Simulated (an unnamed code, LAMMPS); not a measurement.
**Squeezing and shearing Cd23Hg13Se20S16 with crystalline order left by the classical run (72 atoms)**

Aim: relax Cd23Hg13Se20S16 with crystalline order left by the classical run (72 atoms), then change its volume and shape to read moduli from the stress.

Program: the unnamed code. Level of theory: Kohn-Sham DFT, PBE, PAW (set soft_1, large core), plane waves. Results are calculated unless marked as measured.

**1. Starting point**

The cell holds 72 atoms: 23 Cd, 13 Hg, 20 Se and 16 S. Cell: a = 12.494 Å, b = 12.494 Å, c = 12.494 Å, α = 90.0°, β = 90.0°, γ = 90.0°. 72 atoms (23 Cd, 13 Hg, 20 Se, 16 S) placed at random at 6.2 g/cm³, melted at 2500 K for 10 ps at fixed volume with the Stillinger-Weber II-VI potential (Zhou et al., Phys. Rev. B 88, 085309 (2013)). Quenched from 2500 K to 500 K at 5 K/ps and fixed volume, held 5 ps, then minimised at fixed cell.

What the set-up can't give: The quench rate of 5 K/ps is many orders above laboratory rates, so the cell is likely richer in defects and strain than a real sample. The network of bonds at the start is that of the classical potential that made the cell, and needn't be the one that DFT or experiment would give. Only the Γ point is sampled. No spin–orbit coupling is included, so levels derived from the heavy atoms are approximate.

**2. Single point at the start**

A single point comes first, to see the forces before anything moves.

input.yaml reads:

```yaml
crystal:
  lattice:
    - [12.4941, 0.0, 0.0]
    - [0.0, 12.4941, 0.0]
    - [0.0, 0.0, 12.4941]
  atoms:
    - { symbol: Cd, position: [0.6785, 0.65177, 0.86424] }
    - { symbol: Cd, position: [0.67786, 0.65251, 0.5386] }
    - { symbol: Cd, position: [0.6795, 0.31024, 0.20418] }
    - { symbol: Cd, position: [0.43214, 0.4777, 0.37039] }
    - { symbol: Cd, position: [0.43005, 0.15077, 0.3638] }
    - { symbol: Cd, position: [0.18072, 0.31073, 0.87137] }
    - { symbol: Cd, position: [0.92524, 0.81135, 0.36922] }
    - { symbol: Cd, position: [0.43054, 0.81596, 0.36721] }
    - { symbol: Cd, position: [0.43354, 0.48189, 0.69768] }
    - { symbol: Cd, position: [0.6805, 0.98143, 0.53783] }
    - { symbol: Cd, position: [0.42634, 0.81605, 0.03175] }
    - { symbol: Cd, position: [0.93211, 0.14791, 0.03706] }
    - { symbol: Cd, position: [0.67409, 0.31063, 0.53422] }
    - { symbol: Cd, position: [0.68274, 0.65243, 0.20034] }
    - { symbol: Cd, position: [0.43315, 0.8162, 0.7049] }
    - { symbol: Cd, position: [0.67914, 0.97898, 0.86496] }
    - { symbol: Cd, position: [0.17626, 0.64883, 0.20554] }
    - { symbol: Cd, position: [0.1814, 0.98127, 0.87156] }
    - { symbol: Cd, position: [0.43013, 0.48168, 0.03523] }
    - { symbol: Cd, position: [0.18435, 0.6528, 0.86693] }
    - { symbol: Cd, position: [0.17965, 0.98126, 0.53392] }
    - { symbol: Cd, position: [0.18532, 0.31856, 0.53391] }
    - { symbol: Cd, position: [0.92225, 0.14912, 0.36965] }
    - { symbol: Hg, position: [0.92209, 0.8153, 0.70138] }
    - { symbol: Hg, position: [0.68741, 0.98154, 0.20048] }
    - { symbol: Hg, position: [0.18217, 0.64383, 0.52965] }
    - { symbol: Hg, position: [0.4323, 0.14665, 0.70699] }
    - { symbol: Hg, position: [0.93044, 0.48172, 0.70048] }
    - { symbol: Hg, position: [0.4225, 0.14703, 0.03405] }
    - { symbol: Hg, position: [0.17931, 0.30989, 0.19771] }
    - { symbol: Hg, position: [0.67494, 0.31405, 0.86278] }
    - { symbol: Hg, position: [0.17678, 0.98672, 0.19813] }
    - { symbol: Hg, position: [0.93114, 0.48555, 0.36889] }
    - { symbol: Hg, position: [0.934, 0.47696, 0.0336] }
    - { symbol: Hg, position: [0.92645, 0.14864, 0.69558] }
    - { symbol: Hg, position: [0.92586, 0.81951, 0.03273] }
    - { symbol: Se, position: [0.8026, 0.48185, 0.86733] }
    - { symbol: Se, position: [0.79952, 0.48106, 0.53493] }
    - { symbol: Se, position: [0.55479, 0.65036, 0.03341] }
    - { symbol: Se, position: [0.05833, 0.31419, 0.70092] }
    - { symbol: Se, position: [0.55681, 0.98302, 0.36717] }
    - { symbol: Se, position: [0.30711, 0.81414, 0.53582] }
    - { symbol: Se, position: [0.30745, 0.14851, 0.53508] }
    - { symbol: Se, position: [0.5535, 0.3124, 0.03503] }
    - { symbol: Se, position: [0.05552, 0.65058, 0.03389] }
    - { symbol: Se, position: [0.80383, 0.48066, 0.2007] }
    - { symbol: Se, position: [0.30258, 0.81693, 0.20107] }
    - { symbol: Se, position: [0.05447, 0.31462, 0.36814] }
    - { symbol: Se, position: [0.0565, 0.65076, 0.69951] }
    - { symbol: Se, position: [0.04976, 0.98146, 0.36777] }
    - { symbol: Se, position: [0.05503, 0.9808, 0.70245] }
    - { symbol: Se, position: [0.30422, 0.48042, 0.20317] }
    - { symbol: Se, position: [0.55585, 0.64845, 0.36822] }
    - { symbol: Se, position: [0.55485, 0.98194, 0.03432] }
    - { symbol: Se, position: [0.80482, 0.14756, 0.86749] }
    - { symbol: Se, position: [0.3062, 0.48098, 0.86642] }
    - { symbol: S, position: [0.05325, 0.64944, 0.36933] }
    - { symbol: S, position: [0.30609, 0.81736, 0.86735] }
    - { symbol: S, position: [0.55215, 0.31368, 0.69915] }
    - { symbol: S, position: [0.55412, 0.64989, 0.7016] }
    - { symbol: S, position: [0.79948, 0.14794, 0.53437] }
    - { symbol: S, position: [0.8066, 0.14819, 0.20139] }
    - { symbol: S, position: [0.05589, 0.31167, 0.03442] }
    - { symbol: S, position: [0.30432, 0.14792, 0.20055] }
    - { symbol: S, position: [0.05365, 0.98206, 0.03407] }
    - { symbol: S, position: [0.80706, 0.81524, 0.20092] }
    - { symbol: S, position: [0.55606, 0.98142, 0.70199] }
    - { symbol: S, position: [0.55455, 0.31288, 0.36768] }
    - { symbol: S, position: [0.30254, 0.14637, 0.86847] }
    - { symbol: S, position: [0.30938, 0.48168, 0.5339] }
    - { symbol: S, position: [0.80169, 0.8156, 0.53529] }
    - { symbol: S, position: [0.80133, 0.81549, 0.86737] }
kpoints:
  mp_grid: { grid: [1, 1, 1] }
hamiltonian:
  xc: pbe
  pseudopotentials: { kind: paw, core: large, paw: { folder: soft_1 } }
scf:
  occupations: { method: fermi_dirac, width: 0.025 }
output:
  forces: true
```

Launch:

```bash
$ dft run input.yaml --threads 8 --pin off --max-ram 15872MiB --backend cpu --events-out ev --progress --plain --runs-dir out
```

Numbers of over 12 decimals in the logs are rounded to 6 here.

Log:

```text
[...]
Pseudopotentials: kind: paw
Pseudopotential: Cd, paw, valence charge 20, recommended cutoff 420 eV (normal), soft_1/Cd.paw
Pseudopotential: Hg, paw, valence charge 12, recommended cutoff 420 eV (normal), soft_1/Hg.paw#standard-large-core
Pseudopotential: Se, paw, valence charge 6, recommended cutoff 420 eV (normal), soft_1/Se.paw#standard-large-core
Pseudopotential: S, paw, valence charge 6, recommended cutoff 420 eV (normal), soft_1/S.paw
[...]
Crystal: 72 atoms, lattice volume = 1950.361 Å³
Basis set: ecut = 420 eV, 38089 PW (Γ), exchange–correlation on 180×180×180 points (8 copies of the dense FFT grid, shifted against one another)
Bands: 488, of which v1, the nominal top of the filled ones, is band 416 counted from 1 (415 counted from 0)
Symmetry: 1 space group operations
Space group: P1 (ITA 1), of the structure as read, at distance tolerance 1.2e-4 Å
k-points: 1
[...]
Initial density: superposition of atomic densities (chi_scale 0.1, normalization cell, long waves kept (reshape's long-wave potential 0.48 eV rms))
Initial wavefunctions: pseudopotential atomic-orbital guess
[...]
SCF iter   1: F=—  HF=-399034.747015 eV  |F-HF|=—  |Δ(HF+E_count)|=         —  Δρ=3.29e-2  dr2=5.85e1  ethr=3.10e-3  ⟨swp⟩=9.0  Hψ=2155  notcnv=0  defer=16
preconditioner: auto → LDOS  [metal: Δε(μ)=0.030 eV  Ē_g=10.344 eV  σ=0.025 eV  W_gap=0.29  n_scr=460 (ndim 8)  ℏωp=21.4 eV  f_vac=0.054  D(μ)=36.56/eV (n_scr^D=202)  β→1.0]
SCF iter   2: F=—  HF=-399035.752489 eV  |F-HF|=—  |Δ(HF+E_count)|=    1.01e0  Δρ=3.56e-2  dr2=6.59e1  ethr=3.10e-3  ⟨swp⟩=4.0  Hψ=1420  notcnv=0  defer=62
SCF iter   3: F=—  HF=-399022.682087 eV  |F-HF|=—  |Δ(HF+E_count)|=    1.31e1  Δρ=9.51e-3  dr2=6.01e0  ethr=3.10e-3  ⟨swp⟩=3.0  Hψ=869  notcnv=0  defer=62
SCF iter   4: F=—  HF=-399021.447605 eV  |F-HF|=—  |Δ(HF+E_count)|=    1.23e0  Δρ=4.04e-3  dr2=6.70e-1  ethr=7.23e-4  ⟨swp⟩=3.0  Hψ=752  notcnv=0  defer=62
SCF iter   5: F=—  HF=-399021.362099 eV  |F-HF|=—  |Δ(HF+E_count)|=   8.55e-2  Δρ=1.44e-3  dr2=1.51e-1  ethr=8.06e-5  ⟨swp⟩=3.0  Hψ=747  notcnv=0  defer=56
automatic band count: iteration 5 solves 482 bands in place of 488: the levels show a gap, and the empty bands left out lie too high to hold charge; the band table lists the bands solved (type scf.n_extra_bands for more)
SCF iter   6: F=—  HF=-399021.333821 eV  |F-HF|=—  |Δ(HF+E_count)|=   2.83e-2  Δρ=5.14e-4  dr2=1.86e-2  ethr=1.82e-5  ⟨swp⟩=3.0  Hψ=760  notcnv=0  defer=56
SCF iter   7: F=—  HF=-399021.330702 eV  |F-HF|=—  |Δ(HF+E_count)|=   3.12e-3  Δρ=2.17e-4  dr2=4.82e-3  ethr=2.24e-6  ⟨swp⟩=4.0  Hψ=928  notcnv=0  defer=56
[...]
SCF iter  13: F=—  HF=-399021.334307 eV  |F-HF|=—  |Δ(HF+E_count)|=   1.18e-7  Δρ=1.50e-6  dr2=1.58e-7  ethr=8.84e-11  ⟨swp⟩=3.0  Hψ=728  notcnv=0  defer=56
SCF iter  14: F=-399021.334307 eV  HF=-399021.334307 eV  |F-HF|=3.07e-8  |Δ(HF+E_count)|=   2.31e-8  Δρ=6.75e-7  dr2=3.56e-8  ethr=1.20e-11  ⟨swp⟩=4.0  Hψ=1603  notcnv=0
SCF 1 converged in 14 iterations: F = -399021.334307 eV  dr2 = 3.56e-8
[...]
SCF converged after 14 iterations
Free energy (F): -399021.334307 eV
Harris-Foulkes:  -399021.334307 eV  (|F-HF|=3.07e-8)
Internal energy: -399021.276153 eV  (E = F + TS)
E sigma→0 (E₀):  -399021.305230 eV
Entropy (-TS):   -0.058154 eV (-0.808 meV/atom)
Fermi energy:    6.634464 eV
--- Per-component energies (eV) ---
[...]
Σ components = -399021.334307   (vs F -399021.334307, Δ=0.00e0)
--- Forces (eV/Å), atoms counted from 1 ---
  atom   1  Cd     0.00341865     0.11974646    -0.14105461
  atom   2  Cd     0.01925072     0.15837351     0.16717137
  atom   3  Cd     0.00790487    -0.15187502     0.14407054
  atom   4  Cd     0.02534043    -0.13926089     0.10078055
[...]
atom  72  S     -0.05132240    -0.01999199     0.03227193
  max |Σ_I F_I| component: 5.29e-5 eV/Å
```

Wall time 15 s (8 threads of AMD EPYC 7B13 (Zen 3), shared host); peak memory 2.9 GiB.

The program notes that potentials were chosen by core size.

The r.m.s. force at the start is 0.077 eV/Å.

**3. Cell and atoms relaxed**

Cell and atoms are freed together, to release stress as well as forces.

input.yaml reads:

```yaml
crystal:
  lattice:
    - [12.4941, 0.0, 0.0]
    - [0.0, 12.4941, 0.0]
    - [0.0, 0.0, 12.4941]
  atoms:
    [... the 72 atom lines of step 2 ...]
kpoints:
  mp_grid: { grid: [1, 1, 1] }
hamiltonian:
  xc: pbe
  pseudopotentials: { kind: paw, core: large, paw: { folder: soft_1 } }
scf:
  occupations: { method: fermi_dirac, width: 0.025 }
output:
  forces: true
relax:
  f_tol: 0.05
  max_steps: 150
  cell: {}
```

Log:

```text
[...]
Crystal: 72 atoms, lattice volume = 1950.361 Å³
Basis set: ecut = 420 eV, 38089 PW (Γ), exchange–correlation on 180×180×180 points (8 copies of the dense FFT grid, shifted against one another)
Bands: 500, of which v1, the nominal top of the filled ones, is band 416 counted from 1 (415 counted from 0)
Symmetry: 1 space group operations
[...]
k-points: 1
[...]
SCF iter   1: F=—  HF=-399034.743775 eV  |F-HF|=—  |Δ(HF+E_count)|=         —  Δρ=3.29e-2  dr2=5.85e1  ethr=3.10e-3  ⟨swp⟩=7.0  Hψ=1934  notcnv=0  defer=53
[...]
SCF iter  13: F=—  HF=-399021.334307 eV  |F-HF|=—  |Δ(HF+E_count)|=   1.13e-7  Δρ=1.50e-6  dr2=1.57e-7  ethr=8.61e-11  ⟨swp⟩=2.0  Hψ=811  notcnv=0  defer=74
SCF iter  14: F=-399021.334307 eV  HF=-399021.334307 eV  |F-HF|=3.12e-8  |Δ(HF+E_count)|=   2.36e-8  Δρ=6.78e-7  dr2=3.59e-8  ethr=1.20e-11  ⟨swp⟩=4.0  Hψ=1621  notcnv=0
SCF 1 converged in 14 iterations: F = -399021.334307 eV  dr2 = 3.59e-8
[...]
relax step   1: F+E_penalty+E_count = -399021.33430695 eV  Δ(F+E_penalty+E_count) = +0.000e0 eV  max|allowed force component| = 1.764e-1 eV/Å  Δτ_max = 0.0000 Å  P = +2.669 GPa  Ω = 1950.361 Å³  (14 SCF iters, dr2 threshold 1.00e-7 eV, accepted)
[...]
relax step   2: F+E_penalty+E_count = -399022.59203897 eV  Δ(F+E_penalty+E_count) = -1.258e0 eV  max|allowed force component| = 1.284e-1 eV/Å  Δτ_max = 0.0606 Å  P = -0.995 GPa  Ω = 2100.833 Å³  energy of the carried Pulay correction = -2.386e-2 eV  (9 SCF iters, dr2 threshold 7.20e-6 eV, accepted)
[...]
relax step   3: F+E_penalty+E_count = -399022.81980466 eV  Δ(F+E_penalty+E_count) = -2.278e-1 eV  max|allowed force component| = 6.132e-2 eV/Å  Δτ_max = 0.0283 Å  P = -0.167 GPa  Ω = 2058.648 Å³  energy of the carried Pulay correction = -1.746e-2 eV  (7 SCF iters, dr2 threshold 3.70e-6 eV, accepted)
[...]
relax step   4: F+E_penalty+E_count = -399022.83789056 eV  Δ(F+E_penalty+E_count) = -1.809e-2 eV  max|allowed force component| = 1.774e-2 eV/Å  Δτ_max = 0.0186 Å  P = -0.006 GPa  Ω = 2050.431 Å³  energy of the carried Pulay correction = -1.619e-2 eV  (8 SCF iters, dr2 threshold 2.35e-7 eV, accepted)
[...]
relax step   5: F+E_penalty+E_count = -399022.85109505 eV  Δ(F+E_penalty+E_count) = -1.320e-2 eV  max|allowed force component| = 1.781e-2 eV/Å  Δτ_max = 0.0000 Å  P = -0.013 GPa  Ω = 2050.431 Å³  stress off target by 1.77e-2 GPa  SCF on the basis re-selected at this cell (its energy is not comparable with the rows above)  (8 SCF iters)
basis re-selected at this cell: Δ(F+E_penalty+E_count) = -1.320e-2 eV, ΔP = -0.007 GPa vs the last step (what re-selecting the basis moved, of the pressure what is left beyond the Pulay correction that the steps carried, after the strain that the cell walked since its last selection, [...]
SCF converged after 8 iterations
Free energy (F): -399022.851095 eV
[...]
Internal energy: -399022.779279 eV  (E = F + TS)
E sigma→0 (E₀):  -399022.815187 eV
Entropy (-TS):   -0.071816 eV (-0.997 meV/atom)
Fermi energy:    5.888527 eV
[...]
Σ components = -399022.851095   (vs F -399022.851095, Δ=0.00e0)
--- Forces (eV/Å), atoms counted from 1 ---
  atom   1  Cd    -0.00429213     0.00081993    -0.00486193
  atom   2  Cd    -0.00610630     0.00148879    -0.00255121
  atom   3  Cd    -0.00206703    -0.00025882     0.00285409
  atom   4  Cd     0.00157498    -0.00211039     0.00797493
[...]
atom  72  S      0.00440748     0.00852815     0.00264194
  max |Σ_I F_I| component: 2.23e-6 eV/Å
--- Stress (GPa, compression-positive) ---
       -0.009748       0.004651       0.002618
        0.004651      -0.011263       0.000610
        0.002618       0.000610      -0.016672
  P = ⅓ Tr σ = -0.0126 GPa (-0.126 kbar)
--- Relaxed structure (4 steps of the walk, 4 accepted, 1 SCFs on fresh bases) ---
  F+E_penalty+E_count = -399022.85109505 eV   max|allowed force component| = 1.781e-2 eV/Å   (the final SCF, on the basis selected at the relaxed cell)
  cell:  # Å, volume = 2050.4313 Å³
    - [11.918415, -0.00518696, 0.010548]
    - [-0.00518696, 13.119420, -0.00138268]
    - [0.010548, -0.00138268, 13.113314]
  atoms:
    - { symbol: Cd, position: [0.678821, 0.654827, 0.862021] }
    - { symbol: Cd, position: [0.676195, 0.655500, 0.541359] }
    - { symbol: Cd, position: [0.680709, 0.307815, 0.206401] }
    - { symbol: Cd, position: [0.435437, 0.475402, 0.370574] }
[...]
- { symbol: S, position: [0.802352, 0.815628, 0.866423] }
```

The job ended after 64 s (8 threads; peak memory 3 GiB; 7.8 min of CPU time).

The relaxation converged after 4 steps, with a largest force component of 0.018 eV/Å.

[end of part 1 of 3]

[Logs are printed without paths, hosts, clocks, repeated set-up lines and the standing remarks that a program may print on its own settings, such as how far it seeks lower states.]

[Hosts, paths, dates, database ids (printed as entryN), source tags and the programs' standing remarks are cut or masked in the printed files.]
